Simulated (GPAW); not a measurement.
## Fe: what the settings do to the optical spectrum

Aim: to see which settings the spectrum of Fe depends on, and what each costs. The cell comes from an older database entry, whose edges can differ from later determinations, mostly by under a per cent.

Calculated with GPAW 26.7.0; DFT, PBE, plane-wave PAW (GPAW data sets), scalar-relativistic, RPA, optical limit.

The database entry behind the starting cell differs from later determinations by our own check (an axis about 0.7 % long against later determinations), so it need not match the best structure at ambient conditions.

## Step 1: The starting structure

Symmetry: Im-3m, No. 229, cubic system. The conventional cell has a = 2.886 Å, b = 2.886 Å, c = 2.886 Å, α = 90.00°, β = 90.00°, γ = 90.00°. Nearest to Fe lie 8 Fe at 2.50 Å.

## Step 2: Ground state

The self-consistent density comes first; it also tells whether there is a gap, which decides the occupations and the need for a Drude term.

This step: DFT, PBE, plane-wave PAW (GPAW data sets), scalar-relativistic, ground state (GPAW 26.7.0).

gs.py reads:

```python
from ase import Atoms
from ase.dft.bandgap import bandgap
from gpaw import GPAW, PW, FermiDirac

atoms = Atoms(['Fe'],
              cell=[[-1.443000000000, 1.443000000000, 1.443000000000],
                    [1.443000000000, -1.443000000000, 1.443000000000],
                    [1.443000000000, 1.443000000000, -1.443000000000]],
              scaled_positions=[[0.000000000000, 0.000000000000, 0.000000000000]],
              pbc=[True, True, True])
atoms.set_initial_magnetic_moments([3.0])
atoms.calc = GPAW(mode=PW(500), xc='PBE', kpts={'size': (11, 11, 11), 'gamma': True},
                  occupations=FermiDirac(0.05), maxiter=150, txt='gs.txt')
print('energy (eV)', atoms.get_potential_energy())
print('Fermi level (eV)', atoms.calc.get_fermi_level())
print('valence electrons', atoms.calc.get_number_of_electrons())
print('gap (eV)', bandgap(atoms.calc, output=None)[0])
print('direct gap (eV)', bandgap(atoms.calc, direct=True, output=None)[0])
print('moments', atoms.get_magnetic_moments().round(3).tolist())
atoms.calc.write('gs.gpw')
```

On the command line:

```sh
$ OMP_NUM_THREADS=1 python gs.py
```

Numbers of over 12 decimals in the logs are rounded to 6 here.

The log of the run:

```text
__  _  _
 | _ |_)|_||  |
 |__||  | ||/\| - 26.7.0

Versions:
  Python: 3.12.14
  ASE:    3.29.0
  Numpy:  2.5.5
  Scipy:  1.18.1
  Libxc:  7.0.0

Input parameters:
  mode=PW(ecut=500.0),
  kpts=MonkhorstPack(size=(11, 11, 11), gamma=True),
  maxiter=150,
  occupations=Occupations(name='fermi-dirac', width=0.05, fixmagmom=False),
  xc=XC(name='PBE')

Diagonalizing LCAO Hamiltonian
Converting LCAO to pw mode

       Fe

[...]
|          1 |         7.134 |     1.000 |         9.123 |     0.963 |
|          2 |         7.134 |     1.000 |         9.123 |     0.963 |
[...]
|          7 |        38.344 |     0.000 |        38.528 |     0.000 |
|          8 |        38.344 |     0.000 |        40.925 |     0.000 |

No gap
No difference between direct/indirect transitions

--- standard output ---
energy (eV) -9.004721
Fermi level (eV) 9.285906
valence electrons 8.0
gap (eV) 0.0
direct gap (eV) 0.0
moments [2.301]
[key lines of the parts left out:]
Converged in 11 steps
Free energy:      -9.008904
dipole moment: (-3.533271, -3.533271, -3.533271)  # |e|*Ang
```

It took 8.7 s on 1 thread of Arm Neoverse V2, shared host; peak memory 0.13 GiB.

This step gave:

| Quantity | Value |
| --- | --- |
| energy | -9.005 eV |
| Fermi energy | 9.286 eV |
| electrons | 8 |
| site moments | 2.301 μB |

There are states at the Fermi level within the smearing, so the occupations stay smeared and the carriers get a Drude term.

## Step 3: Bands for the response

At the fixed density, many empty bands are solved on the mesh of the response, since the spectrum sums over them.

This step: DFT, PBE, plane-wave PAW (GPAW data sets), scalar-relativistic, bands at fixed density (GPAW 26.7.0).

nscf.py reads:

```python
from ase.dft.bandgap import bandgap
from gpaw import GPAW, FermiDirac

calc = GPAW('gs.gpw').fixed_density(kpts={'size': (24, 24, 24), 'gamma': True}, nbands=20, convergence={'bands': 14},
                                    occupations=FermiDirac(0.05), txt='nscf.txt')
print('gap (eV)', bandgap(calc, output=None)[0])
print('direct gap (eV)', bandgap(calc, direct=True, output=None)[0])
print('top band over the Fermi level (eV)', min(calc.get_eigenvalues(kpt=k)[13] for k in range(len(calc.get_ibz_k_points()))) - calc.get_fermi_level())
calc.write('full.gpw', mode='all')
```

On the command line:

```sh
$ OMP_NUM_THREADS=1 python nscf.py
```

The log of the run:

```text
Diagonalizing LCAO Hamiltonian
Converting LCAO to pw mode
convergence criteria:
- Maximum integral of absolute [eigenst]ate change: 4e-08 eV^2 / valence electron
maximum number of iterations: 150

SCF iterations
|iter     |      energy | eigst |  dens |  magmom |
|iter:   1||             | +2.67 |       |  +2.2596|
|iter:   2||             | +1.97 |       |  +2.2596|
|iter:   3||             | -0.15 |       |  +2.2596|
[...]
|iter:   8||             | -6.93 |       |  +2.2596|
|iter:   9||             | -7.38 |       |  +2.2596|
|iter:  10||             | -7.81c|       |  +2.2596|
SCF steps: 10
  __  _  _
 | _ |_)|_||  |
 |__||  | ||/\| - 26.7.0

Versions:
  Python: 3.12.14
  ASE:    3.29.0
  Numpy:  2.5.5
  Scipy:  1.18.1
  Libxc:  7.0.0

Input parameters:
  mode=PW(ecut=500.0),
  convergence={'bands': 14},
  gpts=array([14, 14, 14]),
  kpts=MonkhorstPack(size=(24, 24, 24), gamma=True),
  maxiter=150,
  nbands=20,
  occupations=Occupations(name='fermi-dirac', width=0.05, fixmagmom=False),
  parallel={},
  xc=XC(name='PBE')

--- standard output ---
gap (eV) 0.0
direct gap (eV) 0.0
top band over the Fermi level (eV) 25.970639
```

Elapsed: 76 s, on 1 thread; peak memory 0.25 GiB.

## Step 4: Dielectric function, RPA

Local fields let the induced charge screen the field inside the cell, which as a rule lowers ε, most along directions where the density is uneven.

This step: DFT, PBE, plane-wave PAW (GPAW data sets), scalar-relativistic, RPA, optical limit (GPAW 26.7.0).

df.py reads:

```python
from gpaw.response.df import DielectricFunction

df = DielectricFunction('full.gpw', frequencies={'type': 'nonlinear', 'domega0': 0.03, 'omega2': 8},
                        ecut=50,
                        eta=0.15,
                        nbands=14,
                        rate=0.1,
                        txt='df.txt')
for direction in ['x']:
    df.get_dielectric_function(xc='RPA', direction=direction, filename=f'df_{direction}.csv')
```

On the command line:

```sh
$ OMP_NUM_THREADS=1 python df.py
```

The log of the run:

```text
Using integrator: PointIntegrator
NonLinearFrequencyDescriptor(from 0.000 to 46.201 eV, 455 points)
Nonperiodic BCs:  [False False False]
Using integrator: PointIntegrator
NonLinearFrequencyDescriptor(from 0.000 to 46.201 eV, 455 points)
Nonperiodic BCs:  [False False False]
Using integrator: PointIntegrator

Calculating chi0 body with:
    Ground state adapter containing:
    Number of spins: 2
    Number of kpoints: 13824
    Number of irreducible kpoints: 413
    Number of completely occupied states: 1
    Number of partially occupied states: 6

[...]
Integral kind: spectral function wings

Calculating drude chi0 with:
    Number of frequency points:455
    Plasma frequency decay rate: 0.1 eV

    Ground state adapter containing:
    Number of spins: 2
    Number of kpoints: 13824
    Number of irreducible kpoints: 413
    Number of completely occupied states: 1
    Number of partially occupied states: 6

Symmetries of q_c:
    Direct symmetries (Uq -> q): 48
    Indirect symmetries (TUq -> q): 0
In total 48 allowed symmetries.

413 groups of equivalent kpoints. 97.012442% reduction.

Integral kind: intraband
Plasma frequency:
[[6.07+0.j 0.  -0.j 0.  +0.j]
 [0.  -0.j 6.07+0.j 0.  +0.j]
 [0.  +0.j 0.  +0.j 6.07+0.j]]
```

Wall time 18 s (1 thread); peak memory 0.21 GiB.

This step gave:

| Item | Value |
| --- | --- |
| main peak of the optical conductivity above 1 eV, first axis | 2.842 eV |

Table of Im ε, E ∥ x by photon energy; read off at these points:

```
photon energy (eV)  Im ε, E ∥ x
              0.50         81.9
              1.00         31.5
              1.50         20.7
              2.00         18.3
              2.50         18.7
              2.74         19.2
              3.00         17.4
              3.50         12.2
              4.00         6.39
              4.50         5.03
              5.00         4.67
              5.50         3.66
              6.00         3.56
              6.39         5.09
              6.50         5.00
              7.00         3.10
              7.50         2.23
              8.00         1.84
              8.50         2.03
              9.00         2.45
              9.50         2.58
             10.00         2.49
             10.50         2.15
             11.00         1.93
             11.50         2.03
             12.00         1.89
             12.50         1.72
             13.00         1.62
             13.50         1.41
             14.00         1.29
             14.50         1.20
```

The most distinct maxima of the Im ε, E ∥ x lie at 2.74 and 6.39 eV, the highest at 2.74 eV. 

## Step 5: Carrier damping, 0.4 eV

The Drude term's damping is changed.

Edit df.py of step 4 so:

```diff
@@ -6,3 +6,3 @@
                         nbands=14,
-                        rate=0.1,
+                        rate=0.4,
                         txt='df.txt')
```

On the command line:

```sh
$ OMP_NUM_THREADS=1 python df.py
```

The log of the run:

```text
Using integrator: PointIntegrator
NonLinearFrequencyDescriptor(from 0.000 to 46.201 eV, 455 points)
Nonperiodic BCs:  [False False False]
Using integrator: PointIntegrator
NonLinearFrequencyDescriptor(from 0.000 to 46.201 eV, 455 points)
Nonperiodic BCs:  [False False False]
Using integrator: PointIntegrator

Calculating chi0 body with:
    Ground state adapter containing:
    Number of spins: 2
    Number of kpoints: 13824
    Number of irreducible kpoints: 413
    Number of completely occupied states: 1
    Number of partially occupied states: 6

[...]
Integral kind: spectral function wings

Calculating drude chi0 with:
    Number of frequency points:455
    Plasma frequency decay rate: 0.4 eV

    Ground state adapter containing:
    Number of spins: 2
    Number of kpoints: 13824
    Number of irreducible kpoints: 413
    Number of completely occupied states: 1
    Number of partially occupied states: 6

Symmetries of q_c:
    Direct symmetries (Uq -> q): 48
    Indirect symmetries (TUq -> q): 0
In total 48 allowed symmetries.

413 groups of equivalent kpoints. 97.012442% reduction.

Integral kind: intraband
Plasma frequency:
[[6.07+0.j 0.  -0.j 0.  +0.j]
 [0.  -0.j 6.07+0.j 0.  +0.j]
 [0.  +0.j 0.  +0.j 6.07+0.j]]
```

Wall time 16 s (1 thread); peak memory 0.21 GiB.

This step gave:

| Item | Value |
| --- | --- |
| main peak of the optical conductivity above 1 eV, first axis | 2.835 eV |

The runs together. Im ε against photon energy; read off at these points:

```
photon energy (eV)  base run  carrier damping, 0.4 eV
              0.50      81.9                        -
              1.00      31.5                        -
              1.50      20.7                     26.2
              2.00      18.3                     20.7
              2.50      18.7                     20.0
              2.74      19.2                     20.2
              3.00      17.4                     18.2
              3.50      12.2                     12.7
              4.00      6.39                     6.72
              4.50      5.03                     5.26
              5.00      4.67                     4.84
              5.50      3.66                     3.79
              6.00      3.56                     3.66
              6.39      5.09                     5.17
              6.50      5.00                     5.08
              7.00      3.10                     3.16
              7.50      2.23                     2.28
              8.00      1.84                     1.89
              8.50      2.03                     2.06
              9.00      2.45                     2.48
              9.50      2.58                     2.60
             10.00      2.49                     2.51
             10.50      2.15                     2.17
             11.00      1.93                     1.95
             11.50      2.03                     2.04
             12.00      1.89                     1.91
             12.50      1.72                     1.73
             13.00      1.62                     1.63
             13.50      1.41                     1.41
             14.00      1.29                     1.29
             14.50      1.20                     1.21
```

The conductivity's main peak above 1 eV stays at 2.84 eV, at about the same cost with the bands' step included (this step alone took 16 s, against 18 s).

The most distinct maxima of the Im ε (base run) lie at 2.74 and 6.39 eV, the highest at 2.74 eV. 

## Step 6: Fewer bands

The geometry of step 4 again, with the band count changed.

How many empty bands does the window need?

Edit df.py of step 5 so:

```diff
@@ -5,4 +5,4 @@
                         eta=0.15,
-                        nbands=14,
-                        rate=0.4,
+                        nbands=7,
+                        rate=0.1,
                         txt='df.txt')
```

On the command line:

```sh
$ OMP_NUM_THREADS=1 python df.py
```

The log of the run:

```text
Using integrator: PointIntegrator
NonLinearFrequencyDescriptor(from 0.000 to 32.757 eV, 406 points)
Nonperiodic BCs:  [False False False]
Using integrator: PointIntegrator
NonLinearFrequencyDescriptor(from 0.000 to 32.757 eV, 406 points)
Nonperiodic BCs:  [False False False]
Using integrator: PointIntegrator

Calculating chi0 body with:
    Ground state adapter containing:
    Number of spins: 2
    Number of kpoints: 13824
    Number of irreducible kpoints: 413
    Number of completely occupied states: 1
    Number of partially occupied states: 6

[...]
Integral kind: spectral function wings

Calculating drude chi0 with:
    Number of frequency points:406
    Plasma frequency decay rate: 0.1 eV

    Ground state adapter containing:
    Number of spins: 2
    Number of kpoints: 13824
    Number of irreducible kpoints: 413
    Number of completely occupied states: 1
    Number of partially occupied states: 6

Symmetries of q_c:
    Direct symmetries (Uq -> q): 48
    Indirect symmetries (TUq -> q): 0
In total 48 allowed symmetries.

413 groups of equivalent kpoints. 97.012442% reduction.

Integral kind: intraband
Plasma frequency:
[[6.07+0.j 0.  -0.j 0.  +0.j]
 [0.  -0.j 6.07+0.j 0.  +0.j]
 [0.  +0.j 0.  +0.j 6.07+0.j]]
```

The job ended after 13 s (1 thread; peak memory 0.21 GiB).

Numbers from this step:

| Item | Value |
| --- | --- |
| main peak of the optical conductivity above 1 eV, first axis | 2.845 eV |

The runs together. Im ε against photon energy; read off at these points:

```
photon energy (eV)  base run  fewer bands
              0.50      81.9         81.9
              1.00      31.5         31.5
              1.50      20.7         20.7
              2.00      18.3         18.3
              2.50      18.7         18.7
              2.74      19.2         19.3
              3.00      17.4         17.5
              3.50      12.2         12.2
              4.00      6.39         6.43
              4.50      5.03         5.06
              5.00      4.67         4.70
              5.50      3.66         3.67
              6.00      3.56         3.59
              6.39      5.09         5.14
              6.50      5.00         5.05
              7.00      3.10         3.12
              7.50      2.23         2.25
              8.00      1.84         1.85
              8.50      2.03         2.04
              9.00      2.45         2.48
              9.50      2.58         2.52
             10.00      2.49         2.38
             10.50      2.15         1.97
             11.00      1.93         1.69
             11.50      2.03         1.39
             12.00      1.89         1.07
             12.50      1.72        0.850
             13.00      1.62        0.716
             13.50      1.41        0.568
             14.00      1.29        0.482
             14.50      1.20        0.417
```

The conductivity's main peak above 1 eV stays at 2.84 eV, at about the same cost with the bands' step included (this step alone took 13 s, against 18 s).

The most distinct maxima of the Im ε (base run) lie at 2.74 and 6.39 eV, the highest at 2.74 eV. 

## Step 7: Local-field cutoff, 100 eV

Local fields come from the short-wavelength part of the response; the cutoff sets how many plane waves describe it.

Edit df.py of step 6 so:

```diff
@@ -3,5 +3,5 @@
 df = DielectricFunction('full.gpw', frequencies={'type': 'nonlinear', 'domega0': 0.03, 'omega2': 8},
-                        ecut=50,
+                        ecut=100,
                         eta=0.15,
-                        nbands=7,
+                        nbands=14,
                         rate=0.1,
```

On the command line:

```sh
$ OMP_NUM_THREADS=1 python df.py
```

The log of the run:

```text
Using integrator: PointIntegrator
NonLinearFrequencyDescriptor(from 0.000 to 46.201 eV, 455 points)
Nonperiodic BCs:  [False False False]
Using integrator: PointIntegrator
NonLinearFrequencyDescriptor(from 0.000 to 46.201 eV, 455 points)
Nonperiodic BCs:  [False False False]
Using integrator: PointIntegrator

Calculating chi0 body with:
    Ground state adapter containing:
    Number of spins: 2
    Number of kpoints: 13824
    Number of irreducible kpoints: 413
    Number of completely occupied states: 1
    Number of partially occupied states: 6

[...]
Integral kind: spectral function wings

Calculating drude chi0 with:
    Number of frequency points:455
    Plasma frequency decay rate: 0.1 eV

    Ground state adapter containing:
    Number of spins: 2
    Number of kpoints: 13824
    Number of irreducible kpoints: 413
    Number of completely occupied states: 1
    Number of partially occupied states: 6

Symmetries of q_c:
    Direct symmetries (Uq -> q): 48
    Indirect symmetries (TUq -> q): 0
In total 48 allowed symmetries.

413 groups of equivalent kpoints. 97.012442% reduction.

Integral kind: intraband
Plasma frequency:
[[6.07+0.j 0.  -0.j 0.  +0.j]
 [0.  -0.j 6.07+0.j 0.  +0.j]
 [0.  +0.j 0.  +0.j 6.07+0.j]]
```

Wall time 17 s (1 thread); peak memory 0.21 GiB.

This step gave:

* main peak of the optical conductivity above 1 eV, first axis: 2.844 eV

The runs together. The Im ε by photon energy; read off at these points:

```
photon energy (eV)  base run  local-field cutoff, 100 eV
              0.50      81.9                        81.9
              1.00      31.5                        31.5
              1.50      20.7                        20.7
              2.00      18.3                        18.3
              2.50      18.7                        18.6
              2.74      19.2                        19.2
              3.00      17.4                        17.4
              3.50      12.2                        12.2
              4.00      6.39                        6.40
              4.50      5.03                        5.04
              5.00      4.67                        4.68
              5.50      3.66                        3.67
              6.00      3.56                        3.57
              6.39      5.09                        5.13
              6.50      5.00                        5.05
              7.00      3.10                        3.13
              7.50      2.23                        2.25
              8.00      1.84                        1.86
              8.50      2.03                        2.04
              9.00      2.45                        2.47
              9.50      2.58                        2.59
             10.00      2.49                        2.51
             10.50      2.15                        2.17
             11.00      1.93                        1.95
             11.50      2.03                        2.04
             12.00      1.89                        1.91
             12.50      1.72                        1.74
             13.00      1.62                        1.65
             13.50      1.41                        1.43
             14.00      1.29                        1.31
             14.50      1.20                        1.22
```

The conductivity's main peak above 1 eV stays at 2.84 eV, at about the same cost with the bands' step included (this step alone took 17 s, against 18 s).

[end of part 1 of 2]

[Machine, clock and banner lines and Python warnings are left out of the logs.]

[Logs are printed without paths, hosts, clocks, repeated set-up lines and the standing remarks that a program may print on its own settings, such as how far it seeks lower states.]

[Hosts, paths, dates, database ids (printed as entryN), source tags and the programs' standing remarks are cut or masked in the printed files.]
